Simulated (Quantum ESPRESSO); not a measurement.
# SrO (Fm-3m): modes at Γ and the response to a field

Which modes does SrO (Fm-3m) have at the zone centre?

Program: Quantum ESPRESSO 7.5. Level of theory: DFT LDA, scalar-relativistic, plane waves, PseudoDojo norm-conserving pseudopotentials. Results are calculated unless marked as measured.

Report form: the programs' logs are mostly left out.

The database entry behind the starting cell differs from later determinations by our own check (about 0.5 % short), so it need not match the best structure at ambient conditions.

### 1. Starting point

It takes space group Fm-3m (No. 225, cubic). Conventional cell: a = 5.133 Å, b = 5.133 Å, c = 5.133 Å, α = 90.00°, β = 90.00°, γ = 90.00°. Nearest to Sr lie 6 O at 2.57 Å. O has 6 Sr at 2.57 Å nearest. Farther neighbours and most contacts between anions are not listed.

### 2. A probe with smearing

A cheap run with smearing and empty bands tells whether the crystal has a gap, which decides between fixed occupations and smearing later on.

The input, probe.in:

```
&control
   calculation = 'scf'
   prefix = 'x'
   outdir = './tmp'
   pseudo_dir = './pseudo'
   tprnfor = .true.
   tstress = .true.
   verbosity = 'high'
/
&system
   ibrav = 0
   nat = 2
   ntyp = 2
   ecutwfc = 92.0
   occupations = 'smearing'
   smearing = 'gaussian'
   degauss = 0.01
/
&electrons
   conv_thr = 1.0d-07
   mixing_beta = 0.7
   electron_maxstep = 100
/
ATOMIC_SPECIES
 Sr     87.6200  Sr.upf
 O      15.9990  O.upf
CELL_PARAMETERS angstrom
    -2.566300000    0.000000000    2.566300000
     0.000000000    2.566300000    2.566300000
    -2.566300000    2.566300000    0.000000000
ATOMIC_POSITIONS crystal
 Sr     0.500000000   0.500000000   0.500000000
 O      0.000000000   0.000000000   0.000000000
K_POINTS automatic
 6 6 6 0 0 0
```

Run with:

```sh
$ OMP_NUM_THREADS=1 mpirun -n 4 pw.x -nk 4 -in probe.in > probe.out
```

The job ended after 4.4 s (4 MPI ranks of Arm Neoverse V1, shared host; 17 s of CPU time).

Read from the output:

| Property | Result |
| --- | --- |
| volume per atom | 16.90 Å³ |
| pressure | -4.014 GPa |
| gap on the k-mesh | 3.163 eV |

A gap of 3.2 eV opens on this mesh, so the crystal is taken as an insulator; the start stands at -4.0 GPa.

### 3. Relaxation

The relaxation runs at a cutoff a fifth above that of the response, since stress converges more slowly with the basis than frequencies do. Forces and stress are brought to rest with tight thresholds.

The input, relax.in:

```
&control
   calculation = 'vc-relax'
   prefix = 'x'
   outdir = './tmp'
   pseudo_dir = './pseudo'
   tprnfor = .true.
   tstress = .true.
   forc_conv_thr = 2.0d-05
   etot_conv_thr = 1.0d-07
   nstep = 40
/
&system
   ibrav = 0
   nat = 2
   ntyp = 2
   ecutwfc = 110
   occupations = 'fixed'
   nbnd = 10
/
&electrons
   conv_thr = 1.0d-11
   mixing_beta = 0.7
   electron_maxstep = 100
/
&ions
/
&cell
   press_conv_thr = 0.2
/
ATOMIC_SPECIES
 Sr     87.6200  Sr.upf
 O      15.9990  O.upf
CELL_PARAMETERS angstrom
    -2.566300000    0.000000000    2.566300000
     0.000000000    2.566300000    2.566300000
    -2.566300000    2.566300000    0.000000000
ATOMIC_POSITIONS crystal
 Sr     0.500000000   0.500000000   0.500000000
 O      0.000000000   0.000000000   0.000000000
K_POINTS automatic
 8 8 8 0 0 0
```

Run with:

```sh
$ OMP_NUM_THREADS=1 mpirun -n 4 pw.x -nk 4 -in relax.in > relax.out
```

Wall time 43 s (4 MPI ranks).

Step by step:

```tsv
step	energy less that of the first step (eV)	largest force (eV/Å)	pressure (GPa)	volume (Å³)
1	0.0000	0.0000	-4.01	33.80
2	-0.0133	0.0000	-2.16	33.12
3	-0.0182	0.0000	0.18	32.35
4	-0.0182	0.0000	-0.01	32.41
5	-0.0182	0.0000	0.00	32.41
6	-0.0181	0.0000	0.00	32.41
```

```tsv
conventional cell, symmetrised	before	after	change
a (Å)	5.133	5.061	-1.4 %
b (Å)	5.133	5.061	-1.4 %
c (Å)	5.133	5.061	-1.4 %
volume (Å³/atom)	16.90	16.20	-4.1 %
```

Final coordinates:

```
Sr O
1.0
    -2.53049    0.00000    2.53049
     0.00000    2.53049    2.53049
    -2.53049    2.53049    0.00000
Sr O
1 1
Direct
  0.50000 0.50000 0.50000
  0.00000 0.00000 0.00000
```

The last row of the table of steps is pw.x's closing run on a basis chosen anew for the final cell, so its energy can jump.

Read from the output:

| Item | Value |
| --- | --- |
| volume per atom | 16.20 Å³ |
| pressure | -0.002 GPa |
| gap on the k-mesh | 3.131 eV |

The volume changes by -4.1 % from the cell with which this run began.

### 4. Ground state

Perturbation theory inherits every error of the wavefunctions, so the threshold is set near the limit of the arithmetic. With a gap, occupations are fixed, which also allows the response to an electric field.

The input, scf.in:

```
&control
   calculation = 'scf'
   prefix = 'x'
   outdir = './tmp'
   pseudo_dir = './pseudo'
   tprnfor = .true.
   tstress = .true.
/
&system
   ibrav = 0
   nat = 2
   ntyp = 2
   ecutwfc = 92.0
   occupations = 'fixed'
   nbnd = 10
/
&electrons
   conv_thr = 1.0d-12
   mixing_beta = 0.7
   electron_maxstep = 100
/
ATOMIC_SPECIES
 Sr     87.6200  Sr.upf
 O      15.9990  O.upf
CELL_PARAMETERS angstrom
    -2.530490562    0.000000000    2.530490562
     0.000000000    2.530490562    2.530490562
    -2.530490562    2.530490562    0.000000000
ATOMIC_POSITIONS crystal
 Sr     0.500000000   0.500000000   0.500000000
 O      0.000000000   0.000000000   0.000000000
K_POINTS automatic
 8 8 8 0 0 0
```

Run with:

```sh
$ OMP_NUM_THREADS=1 mpirun -n 4 pw.x -nk 4 -in scf.in > scf.out
```

Elapsed: 10 s, on 4 MPI ranks; 39 s of CPU time.

This step gave:

| Property | Result |
| --- | --- |
| pressure | 0.002 GPa |

The cell stands at 0.002 GPa, close enough for phonons.

### 5. Zone-centre response

At q = 0 one unit cell holds all displacements; symmetry groups them into irreducible representations that are solved one by one. The response to a field gives ε∞ and the Born charges, which polar modes need.

The input, ph.in:

```
phonons
&inputph
   prefix = 'x'
   outdir = './tmp'
   fildyn = 'g.dyn'
   tr2_ph = 1.0d-18
   epsil = .true.
/
0.000000000000 0.000000000000 0.000000000000
```

Run with:

```sh
$ OMP_NUM_THREADS=1 mpirun -n 4 ph.x -nk 4 -in ph.in > ph.out
```

The job ended after 2.5 min (4 MPI ranks).

Read from the output:

```yaml
miss_of_the_charge_sum_rule: 3.00e-4 e
largest_acoustic_frequency_at_the_zone_centre_before_the_sum_rule: 0.83 cm⁻¹
highest_optical_zone_centre_mode_no_lo_to_term: 216.7 cm⁻¹
lowest_optical_zone_centre_mode: 216.7 cm⁻¹
mean_high_frequency_dielectric_constant: 3.862
largest_born_charge_in_size_third_of_the_trace: 2.476 e
```

Born charge (rows field, columns displacement), before the sum rule (e), principal values of the symmetric part by kind of site:

```tsv
atom	atoms with these values	low	middle	high	mean
Sr1	1	2.48	2.48	2.48	2.48
O2	1	-2.48	-2.48	-2.48	-2.48
```

In full for Sr1:

```
2.48 0.00 0.00
0.00 2.48 0.00
0.00 0.00 2.48
```

High-frequency dielectric tensor:

```
3.86 0.00 0.00
0.00 3.86 0.00
0.00 0.00 3.86
```

The acoustic modes at Γ come out as far as 0.8 cm⁻¹ from zero, where they should vanish, a small numerical error; the Born charges miss their sum rule by 3.0e-4 e, which is good.

### 6. Modes with the sum rule

A rigid shift of the crystal must cost nothing, but grids and finite bases break this; the acoustic sum rule is imposed before the matrix is diagonalised again. With Born charges the intensities follow, and the static dielectric tensor.

The input, dynmat.in:

```
&input
   fildyn = 'g.dyn'
   asr = 'simple'
   fileig = 'dynmat.eig'
   lperm = .true.
/
```

Run with:

```sh
$ dynmat.x -in dynmat.in > dynmat.out
```

Elapsed: 0.47 s, on 1 thread.

Read from the output:

- mean static dielectric constant: 18.51

Unit eigenvectors of the mass-weighted matrix after the sum rule; no LO-TO term. The modes at Γ (shares of kinetic energy by element, %):

```tsv
mode	frequency (cm⁻¹)	symmetry	Sr %	O %
1	0.0	acoustic	85	15
2	0.0	acoustic	85	15
3	0.0	acoustic	85	15
4	216.7	T1u	15	85
5	216.7	T1u	15	85
6	216.7	T1u	15	85
```

Displacements in mode 5 (216.7 cm⁻¹), the largest set to 1:
```
Sr1  0.00  0.00 -0.18
O2   0.00  0.00  1.00
```

Degenerate modes summed, no LO-TO term. Lines of the infrared spectrum (strongest = 100):

```tsv
position (cm⁻¹)	lines merged	label	IR intensity, relative
217	3	T1u	100
```

Static dielectric tensor (ions relaxed, fixed cell):

```
18.51  0.00  0.00
 0.00 18.51  0.00
 0.00  0.00 18.51
```

The rule moves no optical mode by more than 0.1 cm⁻¹.

### 7. The LO-TO splitting (1 0 0)

A longitudinal polar mode sets up a macroscopic field that stiffens it; the term hangs on the direction from which q goes to zero.

The input, dynmat.in:

```
&input
   fildyn = 'g.dyn'
   asr = 'simple'
   fileig = 'dynmat.eig'
   q(1) = 1.0
   q(2) = 0.0
   q(3) = 0.0
/
```

Run with:

```sh
$ dynmat.x -in dynmat.in > dynmat.out
```

The job ended after 0.47 s (1 thread).

Read from the output:

| Property | Result |
| --- | --- |
| highest mode moved by the LO-TO term | 474.4 cm⁻¹ |

Zone-centre frequencies as printed; negative means imaginary. Modes:

```tsv
mode	frequency (cm⁻¹)
1	0
2	0
3	0
4	216.7
5	216.7
6	474.4
```

The field moves one mode, from 217 to 474 cm⁻¹; the others stay.

### 8. Results

```json
{
  "space group after relaxation": "Fm-3m",
  "volume per atom": "16.2 Å³",
  "gap on the k-mesh": "3.13 eV",
  "highest optical zone-centre mode (no LO-TO term)": "216.7 cm⁻¹",
  "highest mode moved by the LO-TO term": "474.4 cm⁻¹",
  "mean high-frequency dielectric constant": "3.86",
  "largest Born charge in size (third of the trace)": "2.48 e",
  "mean static dielectric constant": "18.5",
  "imaginary optical modes at the zone centre (no q mesh in this session)": "none"
}
```

At the LDA level the optical modes of SrO (Fm-3m) at the zone centre (no LO-TO term) lie at 217 cm⁻¹. Along the directions run, the highest mode that the macroscopic field moves lies at 474 cm⁻¹. Lattice motion raises the mean dielectric constant from 3.862 to 18.51. The Born charge of O is -2.476 e against a formal charge of -2, somewhat above it. The Lyddane-Sachs-Teller relation holds: (ωLO/ωTO)² is 4.79 and ε₀/ε∞ is 4.79. These are harmonic frequencies at zero temperature: anharmonic shifts and linewidths and thermal expansion are left out.

[Host names and launcher messages were left out of these logs when they were recorded.]

[Logs are printed without paths, hosts, clocks, repeated set-up lines and the standing remarks that a program may print on its own settings, such as how far it seeks lower states.]

[Hosts, paths, dates, database ids (printed as entryN), source tags and the programs' standing remarks are cut or masked in the printed files.]
